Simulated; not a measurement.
Consider GaGeTe (layers cut from the bulk crystal).

The cell holds 6 atoms: 2 Te, 2 Ga and 2 Ge. Cell: a = 4.072 Å, b = 4.072 Å, c = 39.700 Å, α = 90.0°, β = 90.0°, γ = 120.0°. It derives from GaGeTe. Vacuum lies along c.

```xyz
6
Lattice="4.0721 0.0000 0.0000 -2.0361 3.5266 0.0000 0.0000 0.0000 39.7000" Properties=species:S:1:pos:R:3
Te    2.0361    2.7251   15.7307
Ga    0.0000    1.5496   17.0056
Ge    0.0000    1.5496   19.4483
Ge    2.0361    0.3740   20.2517
Ga    2.0361    0.3740   22.6944
Te    2.0361    2.7251   23.9693
```

The structure was relaxed with PBE-D3(BJ). The runs that relaxed it are not among those shown. Spin-orbit coupling is left out unless a run names it.

Gaps computed with an electronic-structure code without a self-energy: PBE 0.91 eV, PBE+SOC 0.81 eV and PBE0 2.28 eV.

Q: What gap should G0W0 on PBE give (6×6×1 mesh, 678 empty bands, screening to 65 eV, PAW set soft_1 files)?

About 1.66 eV: on its mesh the run moves the gap from 0.97 eV by +0.75 eV, and the mesh misses the edges by 0.06 eV. Among the scalar-relativistic levels given, PBE0 is nearest (+0.62 eV). Spin-orbit coupling is not in that value; its −0.10 eV at the PBE level would bring it to about 1.56 eV. Bands and cutoff are finite, so the gap is not at the basis limit. The miss can reach some tenths of an eV and take either sign; the mesh is an error of its own. The mesh in the plane is coarse for a sheet; gap and any exciton binding can still move on denser ones. The many-body steps are scalar-relativistic: spin-orbit coupling is not in them.

Measured cost of this study's runs, whether or not they are used above (GaGeTe, 6 atoms, cutoff 420 eV), all on 4 threads of Arm Neoverse V1, shared host:

| run | level | k-mesh | empty bands | screening cutoff | frequencies | wall time |
| --- | --- | --- | --- | --- | --- | --- |
| SCF and bands | PBE | 6×6×1 | – | – | – | 10 s |
| G0W0 | PBE | 6×6×1 | 678 | 65 eV | contour deformation | 12 min |
| SCF and bands | PBE, spin-orbit | 6×6×1 | – | – | – | 2.8 min |
| SCF and bands | PBE0 | 3×3×1 | – | – | – | 2.2 min |

[Paths, hosts, dates, memory and timing lines, banners, echoed tables and standing remarks are left out of the program output.]

[Logs are printed without paths, hosts, clocks, repeated set-up lines and the standing remarks that a program may print on its own settings, such as how far it seeks lower states.]

[Runs of the session that timed out or met a known fault of the program may be left out.]

[Cells called generated may have been cut or substituted from an entry of the Crystallography Open Database or the Materials Project.]

[Hosts, paths, dates, database ids (printed as entryN), source tags and the programs' standing remarks are cut or masked in the printed files.]
